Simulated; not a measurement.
# GaN: band edges against volume, part 2 of 3

Wanted: the band edges of GaN over a range of volumes. The cell was relaxed beforehand at this level; its volume lies 3.4 % under that of the starting entry.

DFT LDA, scalar-relativistic, plane waves, PAW.

So far, gap on the ground-state mesh (eV): step 2 (tighter thresholds) 1.96; step 3 (another volume, V/V0 1.06) 1.58; step 5 (curvature at the band edges, V/V0 1.06) 1.58.

**6. Another volume, V/V0 1.03**

The next volume of the series.

The cell differs from the one that the last finished run ended in (a 3.212 → 3.182 Å, b 3.212 → 3.182 Å, c 3.212 → 3.182 Å).

input.yaml reads:

```yaml
crystal:
  lattice:
    - [0.0, 2.2497587086, 2.2497587086]
    - [2.2497587086, 0.0, 2.2497587086]
    - [2.2497587086, 2.2497587086, 0.0]
  atoms:
    - { symbol: Ga, position: [0.0, 0.0, 0.0] }
    - { symbol: "N", position: [0.25, 0.25, 0.25] }
kpoints:
  mp_grid: { grid: [10, 10, 10] }
hamiltonian:
  xc: lda
scf:
  occupations: { method: gaussian, width: 0.02 }
output:
  forces: true
  stress: true
  eigenvalues: true
  write_density: true
  write_potential: true
  elf: true
  volumetric_format: npy
```

Launch:

```bash
$ dft run input.yaml --threads 4 --pin off --max-ram 8192MiB --backend cpu --events-out ev --progress --plain --runs-dir out
```

Numbers of over 12 decimals in the logs are rounded to 6 here.

The log of the run:

```text
[...]
Crystal: 2 atoms, lattice volume = 22.774 Å³
Basis set: ecut = 420 eV, 459 PW (Γ)
Bands: 13, of which v1, the nominal top of the filled ones, is band 9 counted from 1 (8 counted from 0)
Symmetry: 24 space group operations
[...]
k-points: 47 of 1000 (time reversal used)
[...]
--- Band table (eV; the first three rows and the last of 47) ---
  k-point 0: bands = [... 5 lower, -3.9151, 9.3558, 9.3558, 9.3558, 11.1206, 19.5052, 19.5052, 19.5052]
  k-point 1: bands = [... 5 lower, -3.9164, 8.2640, 9.2477, 9.2477, 11.9571, 19.0052, 19.6698, 19.6698]
  k-point 2: bands = [... 5 lower, -3.9153, 6.4390, 8.9796, 8.9796, 13.0091, 18.2340, 19.9366, 19.9366]
  k-point 46: bands = [... 5 lower, -1.7703, 3.5009, 5.7006, 5.7238, 15.0969, 17.4341, 19.9896, 20.3712]
[key lines of the parts left out:]
SCF converged after 6 iterations
Free energy (F): -4082.071551 eV
Fermi energy:    10.238288 eV
P = ⅓ Tr σ = -5.6093 GPa (-56.093 kbar)
```

It took 0.39 s on 4 threads of Intel Xeon 6975P-C (Granite Rapids), shared host; peak memory 0.35 GiB; 1.1 s of CPU time.

The run ends at a pressure of -5.61 GPa.

**7. Band mesh and path, band mesh 18×18×18, V/V0 1.03**

input.yaml, the sections that differ from step 6:

```yaml
kpoints:
  mp_grid: { grid: [10, 10, 10] }
  band_path:
    path:
      - [[0.0, 0.0, 0.0], [-0.5, -0.5, 0.0], [-0.375, -0.375, 0.25]]
      - [[-0.375, 0.0, 0.375], [0.0, 0.0, 0.0], [0.0, 0.0, 0.5], [-0.5, -0.25, 0.25], [-0.5, -0.5, 0.0]]
    npoints: 8
scf:
  occupations: { method: gaussian, width: 0.01 }
  n_extra_bands: 8
output:
  eigenvalues: true
  boltztrap: { nscf_kmesh: [18, 18, 18] }
checkpoint:
  read: start.run
  write: ck
  compress: false
  write_wavefunctions: false
  write_every: 100000
# crystal, hamiltonian: as in step 6
```

The log of the run:

```text
[...]
Crystal: 2 atoms, lattice volume = 22.774 Å³
Basis set: ecut = 420 eV, 459 PW (Γ)
Bands: 17, of which v1, the nominal top of the filled ones, is band 9 counted from 1 (8 counted from 0)
Symmetry: 24 space group operations
[...]
k-points: 47 of 1000 (time reversal used)
[...]
--- Band table (eV; the first three rows and the last of 47) ---
  k-point 0: bands = [... 5 lower, -3.9151, 9.3558, 9.3558, 9.3558, 11.1206, 19.5052, 19.5052, 19.5052, ... 4 higher]
  k-point 1: bands = [... 5 lower, -3.9164, 8.2640, 9.2477, 9.2477, 11.9571, 19.0052, 19.6698, 19.6698, ... 4 higher]
  k-point 2: bands = [... 5 lower, -3.9153, 6.4390, 8.9796, 8.9796, 13.0091, 18.2340, 19.9366, 19.9366, ... 4 higher]
  k-point 46: bands = [... 5 lower, -1.7703, 3.5009, 5.7006, 5.7238, 15.0969, 17.4341, 19.9896, 20.3712, ... 4 higher]
[key lines of the parts left out:]
SCF converged after 6 iterations
Free energy (F): -4082.071551 eV
Fermi energy:    10.238223 eV
```

The job ended after 0.97 s (4 threads; peak memory 0.35 GiB).

The electronic bands at the labelled points (eV, zero at the Fermi level of the run; v1 is the highest filled band, c1 the lowest empty one):

| point | v3 | v2 | v1 | c1 | c2 |
| --- | --- | --- | --- | --- | --- |
| Γ | -0.88 | -0.88 | -0.88 | 0.88 | 9.27 |
| halfway | -4.31 | -2.40 | -2.40 | 3.65 | 6.37 |
| X | -7.11 | -3.63 | -3.63 | 2.38 | 5.62 |
| halfway | -7.02 | -4.29 | -3.49 | 2.97 | 6.09 |
| U | -6.85 | -5.21 | -3.09 | 4.01 | 6.87 |
| jump to K | -6.85 | -5.21 | -3.09 | 4.01 | 6.87 |
| halfway | -5.10 | -3.05 | -1.43 | 4.30 | 7.48 |
| Γ | -0.88 | -0.88 | -0.88 | 0.88 | 9.27 |
| halfway | -4.76 | -1.41 | -1.41 | 3.16 | 7.76 |
| L | -8.03 | -1.87 | -1.87 | 3.69 | 7.74 |
| halfway | -7.40 | -3.94 | -2.68 | 5.66 | 6.03 |
| W | -6.68 | -4.64 | -4.59 | 5.25 | 7.39 |
| halfway | -6.93 | -4.15 | -4.12 | 3.61 | 6.45 |
| X | -7.11 | -3.63 | -3.63 | 2.38 | 5.62 |

The electronic bands as a text plot (rows in eV, shown from -8.0 to 5.6 only):

```
    5.3 |            +        ++                        ++++
    4.8 |                  +                         +      +
    4.2 |                 +     +                   +
    3.6 |     ++++       +                   +++++++         +
    3.1 |    +    +    ++        ++         +                 +
    2.5 |  ++      ++++            ++      +                   ++
    1.9 |                                ++
    1.4 | +                          +  +
    0.8 |+                            ++
    0.2 |
   -0.4 |
   -0.9 |**                      **********
   -1.5 | ***                   *  ***  *  *****
   -2.1 |    *              **** **             ******
   -2.6 |  ** ****         *       **    **         * *
   -3.2 |    *    *     ***     *                    * *
   -3.8 |          *****      ** **        *          * *     ***
   -4.3 |     **       **                              * *****
   -4.9 |                *  **  *           *           ***
   -5.5 |       **        **
   -6.0 |         *           **             **
   -6.6 |          **    *****                          *****
   -7.2 |            ****                      *      **     ****
   -7.7 |                                       ******
         Γ           X  U|K            Γ         L        W     X
```

On this path the gap is direct, 1.76 eV, with the valence top at Γ and the conduction bottom at Γ.

**8. Curvature at the band edges, V/V0 1.03**

input.yaml, the sections that differ from step 7:

```yaml
kpoints:
  mp_grid: { grid: [10, 10, 10] }
output:
  eigenvalues: true
  eigenstates:
    kpoints:
      - [0.0, 0.0, 0.0]
      - [0.0, 0.002864482, 0.002864482]
      - [0.002864482, 0.0, 0.002864482]
      - [0.002864482, 0.002864482, 0.0]
      - [0.002025494, 0.002025494, 0.004050989]
      - [-0.002025494, 0.002025494, 0.0]
      - [0.002025494, 0.004050989, 0.002025494]
      - [-0.002025494, 0.0, 0.002025494]
      [... 98 more points cut here ...]
# crystal, hamiltonian, scf, checkpoint: as in step 7
```

The log of the run:

```text
[...]
Crystal: 2 atoms, lattice volume = 22.774 Å³
Basis set: ecut = 420 eV, 459 PW (Γ)
Bands: 17, of which v1, the nominal top of the filled ones, is band 9 counted from 1 (8 counted from 0)
Symmetry: 24 space group operations
[...]
k-points: 47 of 1000 (time reversal used)
[...]
--- Band table (eV; the first three rows and the last of 47) ---
  k-point 0: bands = [... 5 lower, -3.9151, 9.3558, 9.3558, 9.3558, 11.1206, 19.5052, 19.5052, 19.5052, ... 4 higher]
  k-point 1: bands = [... 5 lower, -3.9164, 8.2640, 9.2477, 9.2477, 11.9571, 19.0052, 19.6698, 19.6698, ... 4 higher]
  k-point 2: bands = [... 5 lower, -3.9153, 6.4390, 8.9796, 8.9796, 13.0091, 18.2340, 19.9366, 19.9366, ... 4 higher]
  k-point 46: bands = [... 5 lower, -1.7703, 3.5009, 5.7006, 5.7238, 15.0969, 17.4341, 19.9896, 20.3712, ... 4 higher]
[key lines of the parts left out:]
SCF converged after 6 iterations
Free energy (F): -4082.071551 eV
Fermi energy:    10.238223 eV
```

Wall time 0.67 s (4 threads); peak memory 0.34 GiB.

At V/V0 = 1.03 the gap is 1.76 eV, from Γ to Γ, against 1.58 eV (Γ to Γ) at 1.06.

**9. Another volume, V/V0 0.97**

The next volume of the series.

The cell differs from the one that the last finished run ended in (a 3.182 → 3.119 Å, b 3.182 → 3.119 Å, c 3.182 → 3.119 Å).

input.yaml reads:

```yaml
crystal:
  lattice:
    - [0.0, 2.2051972631, 2.2051972631]
    - [2.2051972631, 0.0, 2.2051972631]
    - [2.2051972631, 2.2051972631, 0.0]
  atoms:
    - { symbol: Ga, position: [0.0, 0.0, 0.0] }
    - { symbol: "N", position: [0.25, 0.25, 0.25] }
kpoints:
  mp_grid: { grid: [10, 10, 10] }
hamiltonian:
  xc: lda
scf:
  occupations: { method: gaussian, width: 0.02 }
output:
  forces: true
  stress: true
  eigenvalues: true
```

The log of the run:

```text
[...]
Crystal: 2 atoms, lattice volume = 21.447 Å³
Basis set: ecut = 420 eV, 411 PW (Γ)
Bands: 13, of which v1, the nominal top of the filled ones, is band 9 counted from 1 (8 counted from 0)
Symmetry: 24 space group operations
[...]
k-points: 47 of 1000 (time reversal used)
[...]
--- Band table (eV; the first three rows and the last of 47) ---
  k-point 0: bands = [... 5 lower, -2.9838, 10.3057, 10.3057, 10.3057, 12.4595, 20.8300, 20.8300, 20.8300]
  k-point 1: bands = [... 5 lower, -2.9856, 9.2319, 10.1881, 10.1881, 13.2528, 20.3283, 21.0067, 21.0067]
  k-point 2: bands = [... 5 lower, -2.9845, 7.3315, 9.8995, 9.8995, 14.3177, 19.5421, 21.2835, 21.2835]
  k-point 46: bands = [... 5 lower, -0.7931, 4.2101, 6.3693, 6.3837, 16.1570, 18.9470, 21.4237, 21.6078]
[key lines of the parts left out:]
SCF converged after 6 iterations
Free energy (F): -4082.070090 eV
Fermi energy:    11.382708 eV
P = ⅓ Tr σ = 6.5814 GPa (65.814 kbar)
```

It took 0.31 s on 4 threads; peak memory 0.34 GiB; 0.8 s of CPU time.

The run ends at a pressure of 6.58 GPa.

**10. Band mesh and path, band mesh 18×18×18, V/V0 0.97**

input.yaml, the sections that differ from step 9:

```yaml
kpoints:
  mp_grid: { grid: [10, 10, 10] }
  band_path:
    path:
      - [[0.0, 0.0, 0.0], [-0.5, -0.5, 0.0], [-0.375, -0.375, 0.25]]
      - [[-0.375, 0.0, 0.375], [0.0, 0.0, 0.0], [0.0, 0.0, 0.5], [-0.5, -0.25, 0.25], [-0.5, -0.5, 0.0]]
    npoints: 8
scf:
  occupations: { method: gaussian, width: 0.01 }
  n_extra_bands: 8
output:
  eigenvalues: true
  boltztrap: { nscf_kmesh: [18, 18, 18] }
checkpoint:
  read: start.run
  write: ck
  compress: false
  write_wavefunctions: false
  write_every: 100000
# crystal, hamiltonian: as in step 9
```

The log of the run:

```text
[...]
Crystal: 2 atoms, lattice volume = 21.447 Å³
Basis set: ecut = 420 eV, 411 PW (Γ)
Bands: 17, of which v1, the nominal top of the filled ones, is band 9 counted from 1 (8 counted from 0)
Symmetry: 24 space group operations
[...]
k-points: 47 of 1000 (time reversal used)
[...]
--- Band table (eV; the first three rows and the last of 47) ---
  k-point 0: bands = [... 5 lower, -2.9838, 10.3057, 10.3057, 10.3057, 12.4596, 20.8300, 20.8300, 20.8300, ... 4 higher]
  k-point 1: bands = [... 5 lower, -2.9856, 9.2320, 10.1881, 10.1881, 13.2529, 20.3283, 21.0067, 21.0067, ... 4 higher]
  k-point 2: bands = [... 5 lower, -2.9845, 7.3315, 9.8995, 9.8995, 14.3178, 19.5421, 21.2835, 21.2835, ... 4 higher]
  k-point 46: bands = [... 5 lower, -0.7930, 4.2101, 6.3693, 6.3837, 16.1570, 18.9470, 21.4237, 21.6078, ... 4 higher]
[key lines of the parts left out:]
SCF converged after 6 iterations
Free energy (F): -4082.070090 eV
Fermi energy:    11.382661 eV
```

The job ended after 0.94 s (4 threads; peak memory 0.35 GiB).

**11. Curvature at the band edges, V/V0 0.97**

input.yaml, the sections that differ from step 10:

```yaml
kpoints:
  mp_grid: { grid: [10, 10, 10] }
output:
  eigenvalues: true
  eigenstates:
    kpoints:
      - [0.0, 0.0, 0.0]
      - [0.0, 0.002807744, 0.002807744]
      - [0.002807744, 0.0, 0.002807744]
      - [0.002807744, 0.002807744, 0.0]
      - [0.001985375, 0.001985375, 0.00397075]
      - [-0.001985375, 0.001985375, 0.0]
      - [0.001985375, 0.00397075, 0.001985375]
      - [-0.001985375, 0.0, 0.001985375]
      [... 98 more points cut here ...]
# crystal, hamiltonian, scf, checkpoint: as in step 10
```

The log of the run:

```text
[...]
Crystal: 2 atoms, lattice volume = 21.447 Å³
Basis set: ecut = 420 eV, 411 PW (Γ)
Bands: 17, of which v1, the nominal top of the filled ones, is band 9 counted from 1 (8 counted from 0)
Symmetry: 24 space group operations
[...]
k-points: 47 of 1000 (time reversal used)
[...]
--- Band table (eV; the first three rows and the last of 47) ---
  k-point 0: bands = [... 5 lower, -2.9838, 10.3057, 10.3057, 10.3057, 12.4596, 20.8300, 20.8300, 20.8300, ... 4 higher]
  k-point 1: bands = [... 5 lower, -2.9856, 9.2320, 10.1881, 10.1881, 13.2529, 20.3283, 21.0067, 21.0067, ... 4 higher]
  k-point 2: bands = [... 5 lower, -2.9845, 7.3315, 9.8995, 9.8995, 14.3178, 19.5421, 21.2835, 21.2835, ... 4 higher]
  k-point 46: bands = [... 5 lower, -0.7930, 4.2101, 6.3693, 6.3837, 16.1570, 18.9470, 21.4237, 21.6078, ... 4 higher]
[key lines of the parts left out:]
SCF converged after 6 iterations
Free energy (F): -4082.070090 eV
Fermi energy:    11.382661 eV
```

Run time: 0.64 s. Hardware: 4 threads; peak memory 0.35 GiB; 2 s of CPU time.

At V/V0 = 0.97 the gap is 2.15 eV, from Γ to Γ, against 1.76 eV (Γ to Γ) at 1.03.

**12. Another volume, V/V0 0.94**

The next volume of the series.

The cell differs from the one that the last finished run ended in (a 3.119 → 3.086 Å, b 3.119 → 3.086 Å, c 3.119 → 3.086 Å).

input.yaml reads:

```yaml
crystal:
  lattice:
    - [0.0, 2.1822247876, 2.1822247876]
    - [2.1822247876, 0.0, 2.1822247876]
    - [2.1822247876, 2.1822247876, 0.0]
  atoms:
    - { symbol: Ga, position: [0.0, 0.0, 0.0] }
    - { symbol: "N", position: [0.25, 0.25, 0.25] }
kpoints:
  mp_grid: { grid: [10, 10, 10] }
hamiltonian:
  xc: lda
scf:
  occupations: { method: gaussian, width: 0.02 }
output:
  forces: true
  stress: true
  eigenvalues: true
```

The log of the run:

```text
[...]
Crystal: 2 atoms, lattice volume = 20.784 Å³
Basis set: ecut = 420 eV, 411 PW (Γ)
Bands: 13, of which v1, the nominal top of the filled ones, is band 9 counted from 1 (8 counted from 0)
Symmetry: 24 space group operations
[...]
k-points: 47 of 1000 (time reversal used)
[...]
--- Band table (eV; the first three rows and the last of 47) ---
  k-point 0: bands = [... 5 lower, -2.4818, 10.8268, 10.8268, 10.8268, 13.1850, 21.5501, 21.5501, 21.5501]
  k-point 1: bands = [... 5 lower, -2.4838, 9.7609, 10.7048, 10.7048, 13.9587, 21.0476, 21.7336, 21.7336]
  k-point 2: bands = [... 5 lower, -2.4828, 7.8206, 10.4043, 10.4043, 15.0287, 20.2521, 22.0153, 22.0153]
  k-point 46: bands = [... 5 lower, -0.2585, 4.5988, 6.7229, 6.7606, 16.7355, 19.7663, 22.2021, 22.2855]
[key lines of the parts left out:]
SCF converged after 6 iterations
Free energy (F): -4082.027298 eV
Fermi energy:    12.006007 eV
P = ⅓ Tr σ = 14.3217 GPa (143.217 kbar)
```

Elapsed: 0.3 s, on 4 threads; peak memory 0.34 GiB; 0.79 s of CPU time.

The run ends at a pressure of 14.32 GPa.

**13. Bands over the whole zone, band mesh 18×18×18, V/V0 0.94**

input.yaml, the sections that differ from step 12:

```yaml
kpoints:
  mp_grid: { grid: [10, 10, 10] }
  band_path:
    path:
      - [[0.0, 0.0, 0.0], [-0.5, -0.5, 0.0], [-0.375, -0.375, 0.25]]
      - [[-0.375, 0.0, 0.375], [0.0, 0.0, 0.0], [0.0, 0.0, 0.5], [-0.5, -0.25, 0.25], [-0.5, -0.5, 0.0]]
    npoints: 8
scf:
  occupations: { method: gaussian, width: 0.01 }
  n_extra_bands: 8
output:
  eigenvalues: true
  boltztrap: { nscf_kmesh: [18, 18, 18] }
checkpoint:
  read: start.run
  write: ck
  compress: false
  write_wavefunctions: false
  write_every: 100000
# crystal, hamiltonian: as in step 12
```

The log of the run:

```text
[...]
Crystal: 2 atoms, lattice volume = 20.784 Å³
Basis set: ecut = 420 eV, 411 PW (Γ)
Bands: 17, of which v1, the nominal top of the filled ones, is band 9 counted from 1 (8 counted from 0)
Symmetry: 24 space group operations
[...]
k-points: 47 of 1000 (time reversal used)
[...]
--- Band table (eV; the first three rows and the last of 47) ---
  k-point 0: bands = [... 5 lower, -2.4818, 10.8269, 10.8269, 10.8269, 13.1850, 21.5501, 21.5501, 21.5501, ... 4 higher]
  k-point 1: bands = [... 5 lower, -2.4838, 9.7610, 10.7048, 10.7048, 13.9587, 21.0476, 21.7336, 21.7336, ... 4 higher]
  k-point 2: bands = [... 5 lower, -2.4828, 7.8206, 10.4043, 10.4043, 15.0287, 20.2521, 22.0153, 22.0153, ... 4 higher]
  k-point 46: bands = [... 5 lower, -0.2585, 4.5988, 6.7229, 6.7607, 16.7355, 19.7663, 22.2021, 22.2855, ... 4 higher]
[key lines of the parts left out:]
SCF converged after 6 iterations
Free energy (F): -4082.027298 eV
Fermi energy:    12.005964 eV
```

The job ended after 0.94 s (4 threads; peak memory 0.35 GiB).

The electronic bands at the labelled points (eV, zero at the Fermi level of the run; v1 is the highest filled band, c1 the lowest empty one):

| point | v3 | v2 | v1 | c1 | c2 |
| --- | --- | --- | --- | --- | --- |
| Γ | -1.18 | -1.18 | -1.18 | 1.18 | 9.54 |
| halfway | -4.63 | -2.88 | -2.88 | 3.68 | 6.70 |
| X | -7.80 | -4.27 | -4.27 | 2.11 | 5.85 |
| halfway | -7.71 | -5.00 | -4.11 | 2.74 | 6.38 |
| U | -7.55 | -6.02 | -3.66 | 3.86 | 7.30 |
| jump to K | -7.55 | -6.02 | -3.66 | 3.86 | 7.30 |
| halfway | -5.56 | -3.59 | -1.79 | 4.61 | 7.76 |
| Γ | -1.18 | -1.18 | -1.18 | 1.18 | 9.54 |
| halfway | -5.23 | -1.77 | -1.77 | 3.43 | 7.99 |
| L | -8.97 | -2.29 | -2.29 | 4.02 | 7.89 |
| halfway | -8.26 | -4.50 | -3.21 | 5.90 | 6.11 |
| W | -7.35 | -5.38 | -5.36 | 5.13 | 8.04 |
| halfway | -7.61 | -4.87 | -4.79 | 3.42 | 6.82 |
| X | -7.80 | -4.27 | -4.27 | 2.11 | 5.85 |

The electronic bands as a text plot (rows in eV, shown from -9.0 to 5.8 only):

```
    5.5 |            +      ++++                     + ++
    4.9 |                  +                        +    +++
    4.3 |                       +               ++++        +
    3.7 |    +++         ++      ++         ++++             +
    3.1 |       ++      +                  +                  +
    2.5 |  ++     +++ ++           ++    ++                    ++
    1.8 | +          +               +  +
    1.2 |+                            ++
    0.6 |
    0.0 |
   -0.6 |
   -1.3 |**                      ***********
   -1.9 | ***                   *  ***  *   ****
   -2.5 |  ***              **** **      **     *****
   -3.1 |     **           *       **               ***
   -3.7 |    *  ***     ***     *          *         * *
   -4.3 |     **   *****      ** **                   * *     ***
   -5.0 |              *                    *          * *  ***
   -5.6 |       **      **  **  *                       ****
   -6.2 |                 **
   -6.8 |         *           **             **
   -7.4 |          **  *******                 *        *******
   -8.0 |            **                               **       **
   -8.7 |                                       ******
         Γ           X  U|K            Γ         L        W     X
```

On this path the gap is direct, 2.36 eV, with the valence top at Γ and the conduction bottom at Γ.

[end of part 2 of 3]

[Launcher and loader lines and one remark on files are left out of these logs.]

[Logs are printed without paths, hosts, clocks, repeated set-up lines and the standing remarks that a program may print on its own settings, such as how far it seeks lower states.]

[Hosts, paths, dates, database ids (printed as entryN), source tags and the programs' standing remarks are cut or masked in the printed files.]
